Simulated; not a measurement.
## F_i (4-fold void) in ZnF2 (P4_2/mnm), charge +1

Wanted: the geometry of F_i (4-fold void) at charge +1 in ZnF2 (P4_2/mnm), and the states that it brings. We take a cell of 72 host atoms with 1 F put in.

Calculated with an electronic-structure code; plane-wave PAW DFT, PBEsol; relaxation and single points of a defect supercell at fixed charge in a uniform background.

## Step 1: The structure

The cell holds 73 atoms: 24 Zn and 49 F. Its edges and angles: a = 9.434 Å, b = 9.434 Å, c = 9.386 Å, α = 90.0°, β = 90.0°, γ = 90.0°. It derives from ZnF2 (space group P4_2/mnm). Nearest the centre at fractional (0.250, 0.000, 0.250): F73 at 0.00 Å, F27 at 1.88 Å, F11 at 1.88 Å, F4 at 1.88 Å, F24 at 1.88 Å, Zn8 at 2.48 Å, Zn1 at 2.48 Å, Zn19 at 2.48 Å. The cell carries charge +1.

Known beforehand: the electronic dielectric constant, (2.57, 2.57, 2.68), and the static one, (8.79, 8.79, 6.75), from a response run on this crystal (DFPT, PBEsol) at that run's own cell.

The cell's shortest repeat is 9.4 Å.

## Step 2: Relaxation, PBEsol

Each atom starts 0.05 Å or so off its site in a random direction: a symmetric start keeps its symmetry, and would miss off-centre moves and Jahn–Teller distortions. Forces are taken at one point at (¼, ¼, ¼). The cell holds 1 electron fewer than the neutral one, with a uniform background that keeps it neutral on the whole.

A first try with fixed occupations did not converge (162 cycles in all, 4 min). This run has a Fermi–Dirac width of 0.01 eV.

Input file qp1.relax_smeared/input.yaml:

```yaml
crystal:
  lattice:
    - [9.43438626, 0.0, 0.0]
    - [0.0, 9.43438626, 0.0]
    - [0.0, 0.0, 9.38579051]
  atoms:
    - { symbol: Zn, position: [0.25, 0.25, 0.16666667] }
    - { symbol: Zn, position: [0.0, 0.0, 0.0] }
    - { symbol: F, position: [0.34808194, 0.34808194, 0.0] }
    - { symbol: F, position: [0.40191806, 0.09808194, 0.16666667] }
    - { symbol: F, position: [0.15191806, 0.15191806, 0.0] }
    - { symbol: F, position: [0.09808194, 0.40191806, 0.16666667] }
    - { symbol: Zn, position: [0.25, 0.25, 0.5] }
    - { symbol: Zn, position: [0.0, 0.0, 0.33333333] }
    - { symbol: F, position: [0.34808194, 0.34808194, 0.33333333] }
    - { symbol: F, position: [0.40191806, 0.09808194, 0.5] }
    - { symbol: F, position: [0.15191806, 0.15191806, 0.33333333] }
    - { symbol: F, position: [0.09808194, 0.40191806, 0.5] }
    - { symbol: Zn, position: [0.25, 0.25, 0.83333333] }
    - { symbol: Zn, position: [0.0, 0.0, 0.66666667] }
    - { symbol: F, position: [0.34808194, 0.34808194, 0.66666667] }
    - { symbol: F, position: [0.40191806, 0.09808194, 0.83333333] }
    - { symbol: F, position: [0.15191806, 0.15191806, 0.66666667] }
    - { symbol: F, position: [0.09808194, 0.40191806, 0.83333333] }
    - { symbol: Zn, position: [0.25, 0.75, 0.16666667] }
    - { symbol: Zn, position: [0.0, 0.5, 0.0] }
    - { symbol: F, position: [0.34808194, 0.84808194, 0.0] }
    - { symbol: F, position: [0.40191806, 0.59808194, 0.16666667] }
    - { symbol: F, position: [0.15191806, 0.65191806, 0.0] }
    - { symbol: F, position: [0.09808194, 0.90191806, 0.16666667] }
    - { symbol: Zn, position: [0.25, 0.75, 0.5] }
    - { symbol: Zn, position: [0.0, 0.5, 0.33333333] }
    - { symbol: F, position: [0.34808194, 0.84808194, 0.33333333] }
    - { symbol: F, position: [0.40191806, 0.59808194, 0.5] }
    - { symbol: F, position: [0.15191806, 0.65191806, 0.33333333] }
    - { symbol: F, position: [0.09808194, 0.90191806, 0.5] }
    - { symbol: Zn, position: [0.25, 0.75, 0.83333333] }
    - { symbol: Zn, position: [0.0, 0.5, 0.66666667] }
    - { symbol: F, position: [0.34808194, 0.84808194, 0.66666667] }
    - { symbol: F, position: [0.40191806, 0.59808194, 0.83333333] }
    - { symbol: F, position: [0.15191806, 0.65191806, 0.66666667] }
    - { symbol: F, position: [0.09808194, 0.90191806, 0.83333333] }
    - { symbol: Zn, position: [0.75, 0.25, 0.16666667] }
    - { symbol: Zn, position: [0.5, 0.0, 0.0] }
    - { symbol: F, position: [0.84808194, 0.34808194, 0.0] }
    - { symbol: F, position: [0.90191806, 0.09808194, 0.16666667] }
    - { symbol: F, position: [0.65191806, 0.15191806, 0.0] }
    - { symbol: F, position: [0.59808194, 0.40191806, 0.16666667] }
    - { symbol: Zn, position: [0.75, 0.25, 0.5] }
    - { symbol: Zn, position: [0.5, 0.0, 0.33333333] }
    - { symbol: F, position: [0.84808194, 0.34808194, 0.33333333] }
    - { symbol: F, position: [0.90191806, 0.09808194, 0.5] }
    - { symbol: F, position: [0.65191806, 0.15191806, 0.33333333] }
    - { symbol: F, position: [0.59808194, 0.40191806, 0.5] }
    - { symbol: Zn, position: [0.75, 0.25, 0.83333333] }
    - { symbol: Zn, position: [0.5, 0.0, 0.66666667] }
    - { symbol: F, position: [0.84808194, 0.34808194, 0.66666667] }
    - { symbol: F, position: [0.90191806, 0.09808194, 0.83333333] }
    - { symbol: F, position: [0.65191806, 0.15191806, 0.66666667] }
    - { symbol: F, position: [0.59808194, 0.40191806, 0.83333333] }
    - { symbol: Zn, position: [0.75, 0.75, 0.16666667] }
    - { symbol: Zn, position: [0.5, 0.5, 0.0] }
    - { symbol: F, position: [0.84808194, 0.84808194, 0.0] }
    - { symbol: F, position: [0.90191806, 0.59808194, 0.16666667] }
    - { symbol: F, position: [0.65191806, 0.65191806, 0.0] }
    - { symbol: F, position: [0.59808194, 0.90191806, 0.16666667] }
    - { symbol: Zn, position: [0.75, 0.75, 0.5] }
    - { symbol: Zn, position: [0.5, 0.5, 0.33333333] }
    - { symbol: F, position: [0.84808194, 0.84808194, 0.33333333] }
    - { symbol: F, position: [0.90191806, 0.59808194, 0.5] }
    - { symbol: F, position: [0.65191806, 0.65191806, 0.33333333] }
    - { symbol: F, position: [0.59808194, 0.90191806, 0.5] }
    - { symbol: Zn, position: [0.75, 0.75, 0.83333333] }
    - { symbol: Zn, position: [0.5, 0.5, 0.66666667] }
    - { symbol: F, position: [0.84808194, 0.84808194, 0.66666667] }
    - { symbol: F, position: [0.90191806, 0.59808194, 0.83333333] }
    - { symbol: F, position: [0.65191806, 0.65191806, 0.66666667] }
    - { symbol: F, position: [0.59808194, 0.90191806, 0.83333333] }
    - { symbol: F, position: [0.25, 0.0, 0.25] }
  host:
    repeats: [2, 2, 3]
    atoms:
      - { symbol: Zn, position: [0.5, 0.5, 0.5] }
      - { symbol: Zn, position: [0.0, 0.0, 0.0] }
      - { symbol: F, position: [0.69616388, 0.69616388, 0.0] }
      - { symbol: F, position: [0.80383612, 0.19616388, 0.5] }
      - { symbol: F, position: [0.30383612, 0.30383612, 0.0] }
      - { symbol: F, position: [0.19616388, 0.80383612, 0.5] }
total_charge: 1
basis:
  ecutwfc: 420
  xc_grid: 2
hamiltonian:
  xc: pbesol
kpoints:
  mp_grid: { grid: [1, 1, 1], shift: [0.25, 0.25, 0.25] }
scf:
  occupations: { method: fermi_dirac, width: 0.01 }
  max_iter: 60
output:
  forces: true
  charged_corrections:
    epsilon: [2.57, 2.57, 2.68]
    static_epsilon: [8.79, 8.79, 6.75]
    defect_position: [0.25, 0.0, 0.25]
relax:
  f_tol: 0.02
  max_steps: 80
  random_displacement: { amplitude: 0.05, seed: 7031 }
checkpoint:
  write: "../qp1.relax_smeared.run"
  compress: false
  write_wavefunctions: true
  write_every: 100000
```

The run is started by

```
$ dft run input.yaml --threads 4 --pin off --max-ram 7536MiB --backend cpu --events-out ev --progress --plain --runs-dir out
```

Numbers of over 12 decimals in the logs are rounded to 6 here.

The program printed:

```text
[... repeated set-up lines and file paths are left out, and long positions are rounded to six places ...]
Engine: dft, aarch64-unknown-linux-gnu
Pseudopotentials: kind: paw
Pseudopotential: Zn, paw, valence charge 12, recommended cutoff 420 eV (normal), Zn.paw
Pseudopotential: F, paw, valence charge 7, recommended cutoff 420 eV (normal), F.paw
Functional definition: PBEsol
  exchange = pbesol_x
  correlation = pbesol_c
Crystal: 73 atoms, lattice volume = 835.407 Å³
Basis set: ecut = 420 eV, 16327 PW (Γ), exchange–correlation on 128×128×128 points (8 copies of the dense FFT grid, shifted against one another)
Bands: 388, of which v1, the nominal top of the filled ones, is band 315 counted from 1 (314 counted from 0)
Symmetry: 1 space group operations
k-points: 1
Non-local potential: Zn, projectors of the file, l = 0: 2, l = 1: 2, l = 2: 3, l = 3: 1
Non-local potential: F, projectors of the file, l = 0: 2, l = 1: 2, l = 2: 1
PAW form: soft (Blöchl's): semilocal exchange-correlation on the pseudo side does not see the compensation charge
PAW frozen core: Zn, regenerated for the run's functional, and the local potential with it (the file was generated under x = pbe(κ = 0.804, μ = 0.219515), c = pbe(β = 0.066725))
PAW frozen core: F, regenerated for the run's functional, and the local potential with it (the file was generated under x = pbe(κ = 0.804, μ = 0.219515), c = pbe(β = 0.066725))
PAW one-centre angular grid: Zn, 590 points (default); XC on 64 Gauss nodes
PAW one-centre angular grid: F, 110 points (default); XC on 64 Gauss nodes
Initial density: superposition of atomic densities (neutral atoms scaled as one to the charged cell's electrons: chi_scale 0, normalization atom), corrected by the library's trained network
Initial wavefunctions: pseudopotential atomic-orbital guess
Functional: x = pbesol(κ = 0.804, μ = 0.123457), c = pbesol(β = 0.046)
SCF iter   1: F=—  HF=-117992.656802 eV  |F-HF|=—  |Δ(HF+E_count)|=         —  Δρ=3.88e-2  dr2=1.08e1  ethr=1.77e-3  ⟨swp⟩=7.0  Hψ=1645  notcnv=0  defer=6
preconditioner: auto → Resta (q_TF=auto, 2.603 Å⁻¹)  ε∞=5.1  [insulator: Δε(μ)=0.107 eV  Ē_g=15.968 eV  σ=0.010 eV  W_gap=0.99  n_scr=250 (ndim 8)  ℏωp=32.2 eV  f_vac=0.121  D(μ)=1.84/eV (n_scr^D=0)  ε∞_Penn≈5.1]
SCF iter   2: F=—  HF=-117992.278991 eV  |F-HF|=—  |Δ(HF+E_count)|=   3.78e-1  Δρ=4.44e-2  dr2=1.00e1  ethr=1.72e-3  ⟨swp⟩=2.0  Hψ=767  notcnv=0  defer=68
SCF iter   3: F=—  HF=-117990.819032 eV  |F-HF|=—  |Δ(HF+E_count)|=    1.46e0  Δρ=2.23e-2  dr2=2.84e0  ethr=1.59e-3  ⟨swp⟩=2.0  Hψ=767  notcnv=0  defer=68
SCF iter   4: F=—  HF=-117990.907857 eV  |F-HF|=—  |Δ(HF+E_count)|=   8.88e-2  Δρ=3.07e-2  dr2=3.63e0  ethr=4.51e-4  ⟨swp⟩=2.0  Hψ=450  notcnv=0  defer=68
SCF iter   5: F=—  HF=-117990.872425 eV  |F-HF|=—  |Δ(HF+E_count)|=   3.54e-2  Δρ=3.75e-2  dr2=1.50e1  ethr=4.51e-4  ⟨swp⟩=2.0  Hψ=324  notcnv=0  defer=68  recentre
SCF iter   6: F=—  HF=-117990.794649 eV  |F-HF|=—  |Δ(HF+E_count)|=   7.78e-2  Δρ=2.95e-2  dr2=3.66e0  ethr=4.51e-4  ⟨swp⟩=1.0  Hψ=447  notcnv=0  defer=68
SCF iter   7: F=—  HF=-117990.861443 eV  |F-HF|=—  |Δ(HF+E_count)|=   6.68e-2  Δρ=2.83e-2  dr2=4.35e0  ethr=4.51e-4  ⟨swp⟩=1.0  Hψ=320  notcnv=0  defer=68
SCF iter   8: F=—  HF=-117990.699336 eV  |F-HF|=—  |Δ(HF+E_count)|=   1.62e-1  Δρ=2.45e-2  dr2=3.02e0  ethr=4.51e-4  ⟨swp⟩=1.0  Hψ=320  notcnv=0  defer=68
SCF iter   9: F=—  HF=-117990.656640 eV  |F-HF|=—  |Δ(HF+E_count)|=   4.27e-2  Δρ=2.15e-2  dr2=1.95e0  ethr=4.51e-4  ⟨swp⟩=1.0  Hψ=447  notcnv=0  defer=68
SCF iter  10: F=—  HF=-117990.613489 eV  |F-HF|=—  |Δ(HF+E_count)|=   4.32e-2  Δρ=1.15e-2  dr2=6.16e-1  ethr=3.10e-4  ⟨swp⟩=1.0  Hψ=320  notcnv=0  defer=68
SCF iter  11: F=—  HF=-117990.618566 eV  |F-HF|=—  |Δ(HF+E_count)|=   5.08e-3  Δρ=1.48e-2  dr2=2.22e0  ethr=9.77e-5  ⟨swp⟩=1.0  Hψ=320  notcnv=0  defer=68  recentre
SCF iter  12: F=—  HF=-117990.599841 eV  |F-HF|=—  |Δ(HF+E_count)|=   1.87e-2  Δρ=6.45e-3  dr2=1.79e-1  ethr=9.77e-5  ⟨swp⟩=1.0  Hψ=320  notcnv=0  defer=68
SCF iter  13: F=—  HF=-117990.605909 eV  |F-HF|=—  |Δ(HF+E_count)|=   6.07e-3  Δρ=1.35e-2  dr2=7.37e-1  ethr=2.83e-5  ⟨swp⟩=2.0  Hψ=322  notcnv=0  defer=68  recentre
SCF iter  14: F=—  HF=-117990.596064 eV  |F-HF|=—  |Δ(HF+E_count)|=   9.84e-3  Δρ=2.16e-3  dr2=2.09e-2  ethr=2.83e-5  ⟨swp⟩=1.0  Hψ=447  notcnv=0  defer=68
SCF iter  15: F=—  HF=-117990.595897 eV  |F-HF|=—  |Δ(HF+E_count)|=   1.67e-4  Δρ=2.32e-3  dr2=2.61e-2  ethr=3.32e-6  ⟨swp⟩=1.0  Hψ=320  notcnv=0  defer=68
SCF iter  16: F=—  HF=-117990.596255 eV  |F-HF|=—  |Δ(HF+E_count)|=   3.58e-4  Δρ=2.59e-3  dr2=1.77e-2  ethr=3.32e-6  ⟨swp⟩=1.0  Hψ=320  notcnv=0  defer=68
SCF iter  17: F=—  HF=-117990.595931 eV  |F-HF|=—  |Δ(HF+E_count)|=   3.23e-4  Δρ=2.33e-3  dr2=2.12e-2  ethr=2.81e-6  ⟨swp⟩=1.0  Hψ=320  notcnv=0  defer=68
SCF iter  18: F=—  HF=-117990.595631 eV  |F-HF|=—  |Δ(HF+E_count)|=   3.00e-4  Δρ=9.90e-4  dr2=3.48e-3  ethr=2.81e-6  ⟨swp⟩=1.0  Hψ=320  notcnv=0  defer=68
SCF iter  19: F=—  HF=-117990.597451 eV  |F-HF|=—  |Δ(HF+E_count)|=   1.82e-3  Δρ=5.07e-4  dr2=2.88e-3  ethr=5.53e-7  ⟨swp⟩=1.0  Hψ=320  notcnv=0  defer=68
SCF iter  20: F=—  HF=-117990.597414 eV  |F-HF|=—  |Δ(HF+E_count)|=   3.72e-5  Δρ=2.40e-4  dr2=4.96e-4  ethr=4.57e-7  ⟨swp⟩=1.0  Hψ=320  notcnv=0  defer=68
SCF iter  21: F=—  HF=-117990.597410 eV  |F-HF|=—  |Δ(HF+E_count)|=   3.47e-6  Δρ=1.19e-4  dr2=1.55e-4  ethr=7.88e-8  ⟨swp⟩=1.0  Hψ=320  notcnv=0  defer=68
SCF iter  22: F=-117990.597406 eV  HF=-117990.597409 eV  |F-HF|=2.77e-6  |Δ(HF+E_count)|=   1.81e-6  Δρ=4.65e-5  dr2=6.13e-6  ethr=1.59e-9  ⟨swp⟩=2.0  Hψ=1028  notcnv=0
SCF 1 converged in 22 iterations: F = -117990.597406 eV  dr2 = 6.13e-6
  greatest PAW one-centre occupation: 0.995 electrons in one spin orbital (limit 2), on the Zn atom at site 43 (counted from 0), in its partial waves of l = 2
relax step   1: F+E_penalty+E_count = -117990.59740580 eV  Δ(F+E_penalty+E_count) = +0.000e0 eV  max|allowed force component| = 2.833e0 eV/Å  Δτ_max = 0.0000 Å  (22 SCF iters, dr2 threshold 1.00e-5 eV, accepted)
[... the SCF cycles and remarks between the steps are left out from here to the last step ...]
relax step   2: F+E_penalty+E_count = -117992.22774085 eV  Δ(F+E_penalty+E_count) = -1.630e0 eV  max|allowed force component| = 1.419e0 eV/Å  Δτ_max = 0.1729 Å  (18 SCF iters, dr2 threshold 1.00e-4 eV, accepted)
relax step   3: F+E_penalty+E_count = -117993.06121196 eV  Δ(F+E_penalty+E_count) = -8.335e-1 eV  max|allowed force component| = 4.505e-1 eV/Å  Δτ_max = 0.1958 Å  (19 SCF iters, dr2 threshold 1.00e-4 eV, accepted)
[...]
SCF iter   3: F=—  HF=-117993.674189 eV  |F-HF|=—  |Δ(HF+E_count)|=   1.79e-2  Δρ=1.25e-2  dr2=1.02e0  ethr=2.46e-4  ⟨swp⟩=2.0  Hψ=324  notcnv=0  defer=68
SCF iter   4: F=—  HF=-117993.668033 eV  |F-HF|=—  |Δ(HF+E_count)|=   6.16e-3  Δρ=8.83e-3  dr2=7.03e-1  ethr=1.62e-4  ⟨swp⟩=1.0  Hψ=320  notcnv=0  defer=68
SCF iter   5: F=—  HF=-117993.663523 eV  |F-HF|=—  |Δ(HF+E_count)|=   4.51e-3  Δρ=3.62e-3  dr2=1.17e-1  ethr=1.12e-4  ⟨swp⟩=1.0  Hψ=320  notcnv=0  defer=68
SCF iter   6: F=—  HF=-117993.662645 eV  |F-HF|=—  |Δ(HF+E_count)|=   8.78e-4  Δρ=9.51e-4  dr2=8.83e-3  ethr=1.86e-5  ⟨swp⟩=1.0  Hψ=320  notcnv=0  defer=68
SCF iter   7: F=—  HF=-117993.662545 eV  |F-HF|=—  |Δ(HF+E_count)|=   1.00e-4  Δρ=3.45e-4  dr2=9.87e-4  ethr=1.40e-6  ⟨swp⟩=1.0  Hψ=320  notcnv=0  defer=68
SCF iter   8: F=—  HF=-117993.662502 eV  |F-HF|=—  |Δ(HF+E_count)|=   4.30e-5  Δρ=2.94e-4  dr2=9.21e-4  ethr=1.57e-7  ⟨swp⟩=1.0  Hψ=320  notcnv=0  defer=68
SCF iter   9: F=—  HF=-117993.662462 eV  |F-HF|=—  |Δ(HF+E_count)|=   3.94e-5  Δρ=1.92e-4  dr2=3.51e-4  ethr=1.46e-7  ⟨swp⟩=1.0  Hψ=320  notcnv=0  defer=68
SCF iter  10: F=—  HF=-117993.662433 eV  |F-HF|=—  |Δ(HF+E_count)|=   2.98e-5  Δρ=1.91e-4  dr2=3.17e-4  ethr=5.57e-8  ⟨swp⟩=1.0  Hψ=320  notcnv=0  defer=68
SCF iter  11: F=—  HF=-117993.662448 eV  |F-HF|=—  |Δ(HF+E_count)|=   1.49e-5  Δρ=1.46e-4  dr2=2.08e-4  ethr=5.04e-8  ⟨swp⟩=1.0  Hψ=320  notcnv=0  defer=68
SCF iter  12: F=—  HF=-117993.662455 eV  |F-HF|=—  |Δ(HF+E_count)|=   7.59e-6  Δρ=9.05e-5  dr2=7.11e-5  ethr=3.31e-8  ⟨swp⟩=1.0  Hψ=320  notcnv=0  defer=68
SCF iter  13: F=—  HF=-117993.664143 eV  |F-HF|=—  |Δ(HF+E_count)|=   1.69e-3  Δρ=8.04e-5  dr2=5.54e-5  ethr=1.13e-8  ⟨swp⟩=1.0  Hψ=320  notcnv=0  defer=68
SCF iter  14: F=—  HF=-117993.664142 eV  |F-HF|=—  |Δ(HF+E_count)|=   1.21e-6  Δρ=5.77e-5  dr2=2.67e-5  ethr=8.80e-9  ⟨swp⟩=1.0  Hψ=320  notcnv=0  defer=68
SCF iter  15: F=—  HF=-117993.664141 eV  |F-HF|=—  |Δ(HF+E_count)|=   4.75e-7  Δρ=5.02e-5  dr2=1.96e-5  ethr=4.24e-9  ⟨swp⟩=1.0  Hψ=320  notcnv=0  defer=68
SCF iter  16: F=—  HF=-117993.664140 eV  |F-HF|=—  |Δ(HF+E_count)|=   1.01e-6  Δρ=3.63e-5  dr2=1.05e-5  ethr=3.11e-9  ⟨swp⟩=2.0  Hψ=321  notcnv=0  defer=68
SCF iter  17: F=—  HF=-117993.664140 eV  |F-HF|=—  |Δ(HF+E_count)|=   4.00e-7  Δρ=2.67e-5  dr2=5.51e-6  ethr=1.67e-9  ⟨swp⟩=1.0  Hψ=320  notcnv=0  defer=68
SCF iter  18: F=—  HF=-117993.664140 eV  |F-HF|=—  |Δ(HF+E_count)|=   1.41e-7  Δρ=2.20e-5  dr2=3.95e-6  ethr=8.75e-10  ⟨swp⟩=1.0  Hψ=320  notcnv=0  defer=68
SCF iter  19: F=—  HF=-117993.664140 eV  |F-HF|=—  |Δ(HF+E_count)|=   2.24e-7  Δρ=1.61e-5  dr2=2.37e-6  ethr=6.27e-10  ⟨swp⟩=2.0  Hψ=321  notcnv=0  defer=68
SCF iter  20: F=—  HF=-117993.664139 eV  |F-HF|=—  |Δ(HF+E_count)|=   7.18e-8  Δρ=1.23e-5  dr2=1.38e-6  ethr=3.77e-10  ⟨swp⟩=1.0  Hψ=320  notcnv=0  defer=68
SCF iter  21: F=—  HF=-117993.664139 eV  |F-HF|=—  |Δ(HF+E_count)|=   8.22e-8  Δρ=7.18e-6  dr2=4.82e-7  ethr=2.20e-10  ⟨swp⟩=1.0  Hψ=320  notcnv=0  defer=68
SCF iter  22: F=—  HF=-117993.664139 eV  |F-HF|=—  |Δ(HF+E_count)|=   1.46e-8  Δρ=5.99e-6  dr2=3.46e-7  ethr=7.66e-11  ⟨swp⟩=1.0  Hψ=320  notcnv=0  defer=68
SCF iter  23: F=—  HF=-117993.664139 eV  |F-HF|=—  |Δ(HF+E_count)|=   1.19e-8  Δρ=4.99e-6  dr2=2.21e-7  ethr=5.49e-11  ⟨swp⟩=1.0  Hψ=320  notcnv=0  defer=68
SCF iter  24: F=-117993.664139 eV  HF=-117993.664139 eV  |F-HF|=7.27e-8  |Δ(HF+E_count)|=   1.38e-8  Δρ=2.91e-6  dr2=7.62e-8  ethr=1.59e-11  ⟨swp⟩=2.0  Hψ=979  notcnv=0
SCF 15 converged in 24 iterations: F = -117993.664139 eV  dr2 = 7.62e-8
relax step  15: F+E_penalty+E_count = -117993.66413928 eV  Δ(F+E_penalty+E_count) = -2.677e-4 eV  max|allowed force component| = 8.154e-3 eV/Å  Δτ_max = 0.0126 Å  (24 SCF iters, accepted)
NSCF: frozen V_eff on 1 k-points
the band table was solved once a step of the walk had ended and its energy, with any forces and stress, was formed, with the checks that follow a solve (1367 applications of the Hamiltonian). They found nothing against the state; [...]
SCF converged after 24 iterations
Free energy (F): -117993.664139 eV
Harris-Foulkes:  -117993.664139 eV  (|F-HF|=7.27e-8)
Internal energy: -117993.630599 eV  (E = F + TS)
E sigma→0 (E₀):  -117993.647369 eV
Entropy (-TS):   -0.033541 eV (-0.459 meV/atom)
Fermi energy:    3.470809 eV
--- Per-component energies (eV) ---
  E_band       = -1349.884338
  E_kinetic    = 13201.991963
  E_local      = -69227.068496  (includes V_loc(G=0)·N_el)
  E_nonlocal   = 18612.589479
  E_hartree    = 27634.521969
  E_xc         = -7034.504907
  E_vxc        = -6137.131793  (∫ρ·V_xc dr)
  E_paw        = -52669.845772  (= ΣΔE_a)
  E_vpaw       = -13069.401334  (= ΣTr[D̂ρ^β])
  E_aug_tail   = 0.089971  (compensation charges beyond the density's cutoff)
  E_ewald      = -48532.621012
  E_core_change = 21.216207  (= ΣΔE_core)
  E_smearing   = -0.033541  (= −TS)
  E_closure    = 0.000000  (closes the sum)
  E_deformation_potential = 12.066425  (in the stress; not in F)
  Σ components = -117993.664139   (vs F -117993.664139, Δ=0.00e0)
--- Forces (eV/Å), atoms counted from 1 ---
  atom   1  Zn     0.00115853     0.00007316     0.00278448
  atom   2  Zn    -0.00111764    -0.00176020     0.00210637
  [... 1 atom left out ...]
  atom   4  F     -0.00067897    -0.00082374    -0.00108939
  [... 3 atoms left out ...]
  atom   8  Zn    -0.00277655    -0.00007874    -0.00023427
  [... 2 atoms left out ...]
  atom  11  F      0.00057386    -0.00092774     0.00068594
  [... 7 atoms left out ...]
  atom  19  Zn    -0.00035655    -0.00231890    -0.00168934
  [... 1 atom left out ...]
  atom  21  F      0.00215566     0.00173952    -0.00029754
  [... 2 atoms left out ...]
  atom  24  F     -0.00354601     0.00267135    -0.00224713
  [... 2 atoms left out ...]
  atom  27  F      0.00151457    -0.00494808     0.00451479
  [... 16 atoms left out ...]
  atom  44  Zn     0.00257790     0.00405666     0.00050106
  [... 28 atoms left out ...]
  atom  73  F     -0.00285931     0.00815355     0.00066523
  max |Σ_I F_I| component: 7.83e-6 eV/Å
--- Charged-cell corrections in eV (Makov–Payne, q = +1.000 e, ε = [8.790, 8.790, 6.750]) ---
  F (periodic)     = -117993.664139  (uncorrected; the corrections below are reported, never added to it)
  E_corr1          = +0.267975  (monopole, q²α_M/2ε̄L, of the cell on which ε is isotropic)
  F Makov-Payne    = -117993.396164  (F + E_corr1; no measured alignment; for a localised charge, not one spread in a band: unchecked)
  no potential alignment in this run, which stands beside a crystal: run the host's input off dft write-host-input, and read the two finished runs by dft place-levels (neither reads a slab, a wire or a sheet, whose cell leaves a vacuum)
--- Band table (eV) ---
  k-point 0: bands = ["-18.0697", "-17.9303", "-17.8994", "-17.8593", [... 380 left out ...] "17.2063", "17.2746", "17.3002", "17.3628"]
--- Relaxed structure (15 steps of the walk, 12 accepted, 0 SCFs on fresh bases) ---
  F+E_penalty+E_count = -117993.66413928 eV   max|allowed force component| = 8.154e-3 eV/Å
  atoms:
    - { symbol: Zn, position: [0.250969, 0.252664, 0.164882] }
    - { symbol: Zn, position: [-0.010588, 0.006079, -0.006377] }
    [... 1 atom left out ...]
    - { symbol: F, position: [0.415156, 0.116739, 0.159300] }
    [... 3 atoms left out ...]
    - { symbol: Zn, position: [0.002381, 0.001070, 0.328590] }
    [... 2 atoms left out ...]
    - { symbol: F, position: [0.145545, 0.160058, 0.330418] }
    [... 7 atoms left out ...]
    - { symbol: Zn, position: [0.242477, 0.752859, 0.159026] }
    [... 1 atom left out ...]
    - { symbol: F, position: [0.347597, 0.850945, -0.005853] }
    [... 2 atoms left out ...]
    - { symbol: F, position: [0.070797, 0.895317, 0.150006] }
    [... 2 atoms left out ...]
    - { symbol: F, position: [0.434149, 0.797157, 0.398220] }
    [... 16 atoms left out ...]
    - { symbol: Zn, position: [0.491803, -0.004789, 0.331924] }
    [... 28 atoms left out ...]
    - { symbol: F, position: [0.282754, -0.082373, 0.278818] }
```

Run time: 9.6 min. Hardware: 4 threads of Arm Neoverse V1, shared host; peak memory 2 GiB; 37 min of CPU time.

(Continued in part 2 of 2.)

[Logs are printed without paths, hosts, clocks, repeated set-up lines and the standing remarks that a program may print on its own settings, such as how far it seeks lower states.]

[Hosts, paths, dates, database ids (printed as entryN), source tags and the programs' standing remarks are cut or masked in the printed files.]

[A defect's name tells the site on which it was built; relaxed atoms can leave that site.]

[For some hosts the program warned that the k-mesh of the response run may be too coarse for force constants and the static dielectric constant; such warnings are not shown here.]
